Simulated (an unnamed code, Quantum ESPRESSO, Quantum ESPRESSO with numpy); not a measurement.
# CaS (Oldhamite): band edges in two programs, part 2 of 4

Aim: do two plane-wave programs agree on the gap, masses and deformation potentials of CaS (Oldhamite)?

Quantum ESPRESSO 7.5 and the unnamed code; DFT PBE, scalar-relativistic, plane waves, GBRV ultrasoft pseudopotentials (the session's first sound run).

So far, gap on the ground-state mesh (eV): step 2 (ground state, Quantum ESPRESSO) 2.35.

The database entry behind the starting cell differs from later determinations by our own check (0.1 to 0.3 % short, probably kX units), so it need not match the best structure at ambient conditions.

### Step 3. Bands over the whole zone, Quantum ESPRESSO

Transport needs the bands over the whole zone. They are solved at fixed density on 20×20×20 points, with empty bands.

nscf.in

```
&CONTROL
  verbosity = 'high'
  calculation = 'nscf'
  prefix      = 'x'
  outdir      = './tmp'
  pseudo_dir  = './pseudo'
/
&SYSTEM
  nbnd = 16
  ibrav       = 0
  nat         = 2
  ntyp        = 2
  ecutwfc     = 40.0
  ecutrho     = 240.0
  occupations = 'fixed'
/
&ELECTRONS
  diago_full_acc = .true.
  diago_thr_init = 1.0d-9
  conv_thr         = 1.0d-12
  mixing_beta      = 0.7
  electron_maxstep = 100
/
ATOMIC_SPECIES
 Ca     40.0780  Ca.upf
 S      32.0600  S.upf
CELL_PARAMETERS angstrom
     0.000000000    2.843000000    2.843000000
     2.843000000    0.000000000    2.843000000
     2.843000000    2.843000000    0.000000000
ATOMIC_POSITIONS crystal
 Ca     0.000000000   0.000000000   0.000000000
 S      0.500000000   0.500000000   0.500000000
K_POINTS automatic
 20 20 20 0 0 0
```

On the command line:

```sh
OMP_NUM_THREADS=1 mpirun -n 4 pw.x -nk 4 -in nscf.in > nscf.out
```

Output:

```text
[banner, memory and clock lines left out]
Program PWSCF v.7.5

     Atomic positions and unit cell read from directory:
     ./tmp/x.save/

     Message from routine setup:
     using ibrav=0 with symmetry is DISCOURAGED, use correct ibrav instead

     G-vector sticks info

     bravais-lattice index     =            0
     lattice parameter (alat)  =       7.5979  a.u.
     unit-cell volume          =     310.1396 (a.u.)^3
     number of atoms/cell      =            2
     number of atomic types    =            2
     number of electrons       =        16.00
     number of Kohn-Sham states=           16
     kinetic-energy cutoff     =      40.0000  Ry
     charge density cutoff     =     240.0000  Ry
     Exchange-correlation=  SLA  PW   PBX  PBC
                           (   1   4   3   4   0   0   0)

     celldm(1)=   7.597850  celldm(2)=   0.000000  celldm(3)=   0.000000
     celldm(4)=   0.000000  celldm(5)=   0.000000  celldm(6)=   0.000000

     crystal axes: (cart. coord. in units of alat)
               a(1) = (   0.000000   0.707107   0.707107 )
               a(2) = (   0.707107   0.000000   0.707107 )
               a(3) = (   0.707107   0.707107   0.000000 )

     reciprocal axes: (cart. coord. in units 2 pi/alat)
               b(1) = ( -0.707107  0.707107  0.707107 )
               b(2) = (  0.707107 -0.707107  0.707107 )
               b(3) = (  0.707107  0.707107 -0.707107 )

     PseudoPot. # 1 for Ca read from file:
     ./pseudo/Ca.upf
     Pseudo is Ultrasoft + core correction, Zval = 10.0
     Using radial grid of  845 points,  6 beta functions with:
                l(1) =   0
                l(2) =   0
                l(3) =   1
                l(4) =   1
                l(5) =   2
                l(6) =   2
     Q(r) pseudized with  8 coefficients,  rinner =    1.500   1.500   1.500
                                                       1.500   1.500

     PseudoPot. # 2 for S  read from file:
     ./pseudo/S.upf
     Pseudo is Ultrasoft + core correction, Zval =  6.0
     Using radial grid of  907 points,  6 beta functions with:
                l(1) =   0
                l(2) =   0
                l(3) =   1
                l(4) =   1
                l(5) =   2
                l(6) =   2
     Q(r) pseudized with  8 coefficients,  rinner =    1.300   1.300   1.300
                                                       1.300   1.300

     atomic species   valence    mass     pseudopotential
     Ca               10.00    40.07800     Ca( 1.00)
     S                 6.00    32.06000     S ( 1.00)

     48 Sym. Ops., with inversion, found

   Cartesian axes

     site n.     atom                  positions (alat units)
         1        Ca     tau(   1) = (   0.0000000   0.0000000   0.0000000  )
         2        S      tau(   2) = (   0.7071068   0.7071068   0.7071068  )

   Crystallographic axes

     site n.     atom                  positions (cryst. coord.)
         1        Ca     tau(   1) = (  0.0000000  0.0000000  0.0000000  )
         2        S      tau(   2) = (  0.5000000  0.5000000  0.5000000  )

     number of k points=   256
                       cart. coord. in units 2pi/alat
        k(    1) = (   0.0000000   0.0000000   0.0000000), wk =   0.0002500
        k(    2) = (   0.0353553   0.0353553  -0.0353553), wk =   0.0020000
        k(    3) = (   0.0707107   0.0707107  -0.0707107), wk =   0.0020000
        k(    4) = (   0.1060660   0.1060660  -0.1060660), wk =   0.0020000
        k(    5) = (   0.1414214   0.1414214  -0.1414214), wk =   0.0020000
        k(    6) = (   0.1767767   0.1767767  -0.1767767), wk =   0.0020000
        [...]

                       cryst. coord.
        k(    1) = (   0.0000000   0.0000000   0.0000000), wk =   0.0002500
        k(    2) = (  -0.0000000  -0.0000000   0.0500000), wk =   0.0020000
        k(    3) = (  -0.0000000  -0.0000000   0.1000000), wk =   0.0020000
        k(    4) = (   0.0000000   0.0000000   0.1500000), wk =   0.0020000
        k(    5) = (  -0.0000000  -0.0000000   0.2000000), wk =   0.0020000
        k(    6) = (   0.0000000   0.0000000   0.2500000), wk =   0.0020000
        [...]

     Dense  grid:    19579 G-vectors     FFT dimensions: (  40,  40,  40)

     Smooth grid:    10657 G-vectors     FFT dimensions: (  32,  32,  32)

     Check: negative core charge=   -0.000001

     The potential is recalculated from file :
     ./tmp/x.save/charge-density

     Starting wfcs are   14 randomized atomic wfcs +    2 random wfcs

     Band Structure Calculation
     Davidson diagonalization with overlap

     Computing kpt #:     1  of    64 on this pool

     Computing kpt #:     2  of    64 on this pool

     Computing kpt #:     3  of    64 on this pool

     Computing kpt #:     4  of    64 on this pool

     Computing kpt #:     5  of    64 on this pool

     Computing kpt #:     6  of    64 on this pool

     Computing kpt #:     7  of    64 on this pool

     Computing kpt #:     8  of    64 on this pool

     Computing kpt #:     9  of    64 on this pool

     Computing kpt #:    10  of    64 on this pool

     Computing kpt #:    11  of    64 on this pool

     Computing kpt #:    12  of    64 on this pool

     Computing kpt #:    13  of    64 on this pool
     c_bands:  1 eigenvalues not converged

     Computing kpt #:    14  of    64 on this pool

     Computing kpt #:    15  of    64 on this pool

     Computing kpt #:    16  of    64 on this pool

[...]
Computing kpt #:    57  of    64 on this pool

     Computing kpt #:    58  of    64 on this pool

     Computing kpt #:    59  of    64 on this pool

     Computing kpt #:    60  of    64 on this pool

     Computing kpt #:    61  of    64 on this pool

     Computing kpt #:    62  of    64 on this pool

     Computing kpt #:    63  of    64 on this pool

     Computing kpt #:    64  of    64 on this pool

     ethr =  1.00E-09,  avg # of iterations = 35.1

     End of band structure calculation

          k = 0.0000 0.0000 0.0000 (  1363 PWs)   bands (ev):

   -33.1253 -14.1007 -14.1007 -14.1007  -5.2568   6.0777   6.0777   6.0777
    10.2439  10.2439  10.2439  10.2610  10.8372  10.8372  16.9422  19.1280

          k = 0.0354 0.0354-0.0354 (  1345 PWs)   bands (ev):

   -33.1250 -14.1049 -14.1010 -14.1010  -5.2389   5.9531   6.0376   6.0376
    10.2433  10.2832  10.2832  10.4017  10.9048  10.9048  16.9898  19.0590

          k = 0.0707 0.0707-0.0707 (  1327 PWs)   bands (ev):

   -33.1242 -14.1174 -14.1019 -14.1019  -5.1865   5.6269   5.9269   5.9269
    10.2401  10.3943  10.3943  10.7814  11.1029  11.1029  17.0716  18.9011

          k = 0.1061 0.1061-0.1061 (  1327 PWs)   bands (ev):

   -33.1229 -14.1366 -14.1034 -14.1034  -5.1035   5.1896   5.7685   5.7685
    10.2495  10.5651  10.5651  11.2995  11.4149  11.4149  17.0189  18.5693

     [... levels at further points cut ...]
          k =-0.7071 0.3536 0.0000 (  1316 PWs)   bands (ev):

   -33.1100 -14.1873 -14.1873 -14.1601  -4.5122   4.2908   4.2908   4.5243
    10.9090  10.9090  12.0870  12.5206  12.8893  15.4296  16.1817  16.3308

     highest occupied, lowest unoccupied level (ev):     6.0777    8.4324

     XML data file, pseudopotentials, collected wavefunctions
```

This step gave:

| Item | Value |
| --- | --- |
| gap on the band mesh | 2.355 eV |

### Step 4. Effective masses, Quantum ESPRESSO

Central differences along 13 directions give the curvature at each extremum. Two step lengths are used, which the caption names.

bands.in, as its differences from nscf.in of step 3:

```diff
@@ -2,3 +2,3 @@
   verbosity = 'high'
-  calculation = 'nscf'
+  calculation = 'bands'
   prefix      = 'x'
@@ -33,3 +33,12 @@
  S      0.500000000   0.500000000   0.500000000
-K_POINTS automatic
- 20 20 20 0 0 0
+K_POINTS crystal
+ 106
+   0.000000000 -0.500000000 -0.500000000 1
+   0.000000000 -0.481900900 -0.481900900 1
+   0.018099100 -0.500000000 -0.481900900 1
+   0.018099100 -0.481900900 -0.500000000 1
+   0.012797996 -0.487202004 -0.474404007 1
+  -0.012797996 -0.487202004 -0.500000000 1
+   0.012797996 -0.474404007 -0.487202004 1
+  -0.012797996 -0.500000000 -0.487202004 1
+      [... 98 more points cut here ...]
```

On the command line:

```sh
OMP_NUM_THREADS=1 mpirun -n 4 pw.x -nk 4 -in bands.in > bands.out
```

Output:

```text
[banner, memory and clock lines left out]
Program PWSCF v.7.5

     Atomic positions and unit cell read from directory:
     ./tmp/x.save/

     Message from routine setup:
     using ibrav=0 with symmetry is DISCOURAGED, use correct ibrav instead

     G-vector sticks info

     bravais-lattice index     =            0
     lattice parameter (alat)  =       7.5979  a.u.
     unit-cell volume          =     310.1396 (a.u.)^3
     number of atoms/cell      =            2
     number of atomic types    =            2
     number of electrons       =        16.00
     number of Kohn-Sham states=           16
     kinetic-energy cutoff     =      40.0000  Ry
     charge density cutoff     =     240.0000  Ry
     Exchange-correlation=  SLA  PW   PBX  PBC
                           (   1   4   3   4   0   0   0)

     celldm(1)=   7.597850  celldm(2)=   0.000000  celldm(3)=   0.000000
     celldm(4)=   0.000000  celldm(5)=   0.000000  celldm(6)=   0.000000

     crystal axes: (cart. coord. in units of alat)
               a(1) = (   0.000000   0.707107   0.707107 )
               a(2) = (   0.707107   0.000000   0.707107 )
               a(3) = (   0.707107   0.707107   0.000000 )

     reciprocal axes: (cart. coord. in units 2 pi/alat)
               b(1) = ( -0.707107  0.707107  0.707107 )
               b(2) = (  0.707107 -0.707107  0.707107 )
               b(3) = (  0.707107  0.707107 -0.707107 )

     PseudoPot. # 1 for Ca read from file:
     ./pseudo/Ca.upf
     Pseudo is Ultrasoft + core correction, Zval = 10.0
     Using radial grid of  845 points,  6 beta functions with:
                l(1) =   0
                l(2) =   0
                l(3) =   1
                l(4) =   1
                l(5) =   2
                l(6) =   2
     Q(r) pseudized with  8 coefficients,  rinner =    1.500   1.500   1.500
                                                       1.500   1.500

     PseudoPot. # 2 for S  read from file:
     ./pseudo/S.upf
     Pseudo is Ultrasoft + core correction, Zval =  6.0
     Using radial grid of  907 points,  6 beta functions with:
                l(1) =   0
                l(2) =   0
                l(3) =   1
                l(4) =   1
                l(5) =   2
                l(6) =   2
     Q(r) pseudized with  8 coefficients,  rinner =    1.300   1.300   1.300
                                                       1.300   1.300

     atomic species   valence    mass     pseudopotential
     Ca               10.00    40.07800     Ca( 1.00)
     S                 6.00    32.06000     S ( 1.00)

     48 Sym. Ops., with inversion, found

   Cartesian axes

     site n.     atom                  positions (alat units)
         1        Ca     tau(   1) = (   0.0000000   0.0000000   0.0000000  )
         2        S      tau(   2) = (   0.7071068   0.7071068   0.7071068  )

   Crystallographic axes

     site n.     atom                  positions (cryst. coord.)
         1        Ca     tau(   1) = (  0.0000000  0.0000000  0.0000000  )
         2        S      tau(   2) = (  0.5000000  0.5000000  0.5000000  )

     number of k points=   106
                       cart. coord. in units 2pi/alat
        k(    1) = (  -0.7071068   0.0000000   0.0000000), wk =   0.0188679
        k(    2) = (  -0.6815108   0.0000000  -0.0000000), wk =   0.0188679
        k(    3) = (  -0.7071068   0.0255960  -0.0000000), wk =   0.0188679
        k(    4) = (  -0.7071068   0.0000000   0.0255960), wk =   0.0188679
        k(    5) = (  -0.6890077   0.0180991  -0.0000000), wk =   0.0188679
        k(    6) = (  -0.6890077  -0.0180991   0.0000000), wk =   0.0188679
        [...]

                       cryst. coord.
        k(    1) = (   0.0000000  -0.5000000  -0.5000000), wk =   0.0188679
        k(    2) = (   0.0000000  -0.4819009  -0.4819009), wk =   0.0188679
        k(    3) = (   0.0180991  -0.5000000  -0.4819009), wk =   0.0188679
        k(    4) = (   0.0180991  -0.4819009  -0.5000000), wk =   0.0188679
        k(    5) = (   0.0127980  -0.4872020  -0.4744040), wk =   0.0188679
        k(    6) = (  -0.0127980  -0.4872020  -0.5000000), wk =   0.0188679
        [...]

     Dense  grid:    19579 G-vectors     FFT dimensions: (  40,  40,  40)

     Smooth grid:    10657 G-vectors     FFT dimensions: (  32,  32,  32)

     Check: negative core charge=   -0.000001

     The potential is recalculated from file :
     ./tmp/x.save/charge-density

     Starting wfcs are   14 randomized atomic wfcs +    2 random wfcs

     Band Structure Calculation
     Davidson diagonalization with overlap

     Computing kpt #:     1  of    27 on this pool

     Computing kpt #:     2  of    27 on this pool

     Computing kpt #:     3  of    27 on this pool

     Computing kpt #:     4  of    27 on this pool

     Computing kpt #:     5  of    27 on this pool

     Computing kpt #:     6  of    27 on this pool

     Computing kpt #:     7  of    27 on this pool

     Computing kpt #:     8  of    27 on this pool

     Computing kpt #:     9  of    27 on this pool

     Computing kpt #:    10  of    27 on this pool

     Computing kpt #:    11  of    27 on this pool

     Computing kpt #:    12  of    27 on this pool

     Computing kpt #:    13  of    27 on this pool

     Computing kpt #:    14  of    27 on this pool

     Computing kpt #:    15  of    27 on this pool

     Computing kpt #:    16  of    27 on this pool

[...]
Computing kpt #:    20  of    27 on this pool

     Computing kpt #:    21  of    27 on this pool

     Computing kpt #:    22  of    27 on this pool

     Computing kpt #:    23  of    27 on this pool

     Computing kpt #:    24  of    27 on this pool

     Computing kpt #:    25  of    27 on this pool

     Computing kpt #:    26  of    27 on this pool

     Computing kpt #:    27  of    27 on this pool

     ethr =  1.00E-09,  avg # of iterations = 39.5

     End of band structure calculation

          k =-0.7071 0.0000 0.0000 (  1298 PWs)   bands (ev):

   -33.1101 -14.2248 -14.1499 -14.1499  -4.6289   3.7935   5.2688   5.2688
     8.4324  11.6848  12.1226  12.8730  12.8807  12.8807  16.4687  17.9172

          k =-0.6815 0.0000-0.0000 (  1318 PWs)   bands (ev):

   -33.1101 -14.2245 -14.1498 -14.1498  -4.6295   3.7917   5.2701   5.2701
     8.4367  11.6817  12.1269  12.8793  12.8793  12.8804  16.4656  17.9160

          k =-0.7071 0.0256-0.0000 (  1316 PWs)   bands (ev):

   -33.1101 -14.2245 -14.1502 -14.1501  -4.6275   3.7961   5.2577   5.2582
     8.4520  11.6959  12.1402  12.8706  12.8720  12.8808  16.4562  17.8974

          k =-0.7071 0.0000 0.0256 (  1316 PWs)   bands (ev):

   -33.1101 -14.2245 -14.1502 -14.1501  -4.6275   3.7961   5.2577   5.2582
     8.4520  11.6959  12.1402  12.8706  12.8720  12.8808  16.4562  17.8974

     [... levels at further points cut ...]
          k = 0.0111-0.0111-0.0111 (  1363 PWs)   bands (ev):

   -33.1252 -14.1011 -14.1007 -14.1007  -5.2550   6.0650   6.0737   6.0737
    10.2448  10.2478  10.2478  10.2742  10.8439  10.8439  16.9473  19.1205

     XML data file, pseudopotentials, collected wavefunctions
```

Numbers from this step:

| Property | Result |
| --- | --- |
| gap | 2.355 eV |
| least direct gap at the extrema | 3.164 eV |

Principal masses from central differences at 0.008 and 0.03 1/Å; none where several bands meet, where no mass tensor could be fitted or where the gap at the point is too small for a parabola; 0.04 and 0.08 1/Å away from Γ, extrapolated to zero step, since the plane-wave count jumps with k. Band extrema:

| band | point | k1 | k2 | k3 | valleys in the zone | degeneracy | E - E_VBM (eV) | direct gap there (eV) | m1 (m_e) | m2 (m_e) | m3 (m_e) | DOS mass of one valley (m_e) | conductivity mass (m_e) | non-parabolicity (1/eV) |
| --- | --- | --- | --- | --- | --- | --- | --- | --- | --- | --- | --- | --- | --- | --- |
| conduction | X | 0 | -0.5 | -0.5 | 3 | 1 | 2.355 | 3.164 | 0.311 | 0.311 | 1.42 | 0.516 | 0.42 | - |
| valence | Γ | 0 | 0 | 0 | 1 | 3 | 0 | 4.166 | - | - | - | - | - | - |

Cartesian directions of the cell. Directional masses, by row:

```csv
band,point,branch from the edge,offset from the edge (eV),m along 100 (m_e),m along 010 (m_e),m along 001 (m_e),m along 110 (m_e),m along 101 (m_e),m along 011 (m_e),m along 111 (m_e)
conduction,X,1,0,1.42,0.311,0.311,0.51,0.51,0.311,0.42
valence,Γ,1,0,1.21,1.21,1.21,1.21,1.21,1.21,0.853
valence,Γ,2,0,1.21,1.21,1.21,0.744,0.744,0.744,0.853
valence,Γ,3,0,0.227,0.227,0.227,0.258,0.258,0.258,0.269
```

The refined gap is 2.355 eV, within a few meV of the value on the ground-state mesh. The valence top is threefold here, which spin–orbit coupling would split.

### Step 5. Transport from the interpolated bands, Quantum ESPRESSO

Boltzmann transport with one relaxation time: doping only moves the chemical potential, and τ drops out of the Seebeck and Hall coefficients.

This step: DFT PBE, scalar-relativistic, plane waves, GBRV ultrasoft pseudopotentials (Quantum ESPRESSO with numpy post-processing).

Numbers from this step:

```
hole density-of-states mass at 300 K     : 1.69 m_e, all valleys
electron density-of-states mass at 300 K : 1.08 m_e, all valleys; rough where light
gap used                                 : 2.355 eV
```

Mean of the diagonal. Seebeck coefficient against n-type doping:

```csv
n-type doping (cm^-3),300 K (μV/K),600 K (μV/K),900 K (μV/K)
1.0e17,-702,-793,-846
1.0e18,-504,-595,-648
3.0e18,-410,-500,-553
1.0e19,-308,-397,-450
3.0e19,-219,-304,-356
1.0e20,-132,-207,-256
3.0e20,-71.4,-128,-171
1.0e21,-33,-65.1,-94.5
```

Mean of the diagonal. The Seebeck coefficient by p-type doping:

```
p-type doping (cm^-3)  300 K (μV/K)  600 K (μV/K)  900 K (μV/K)
               1.0e17           763           855           911
               1.0e18           564           657           713
               3.0e18           470           562           618
               1.0e19           367           459           515
               3.0e19           276           365           421
               1.0e20           181           265           319
               3.0e20           107           179           230
               1.0e21          53.4           102           144
```

Settings: bands on 20×20×20 points, 1607 star functions (5 a point), sums on 120×120×120; no shift of the gap.

[end of part 2 of 4]

[Launcher and loader lines and one remark on files are left out of these logs.]

[Logs are printed without paths, hosts, clocks, repeated set-up lines and the standing remarks that a program may print on its own settings, such as how far it seeks lower states.]

[Hosts, paths, dates, database ids (printed as entryN), source tags and the programs' standing remarks are cut or masked in the printed files.]
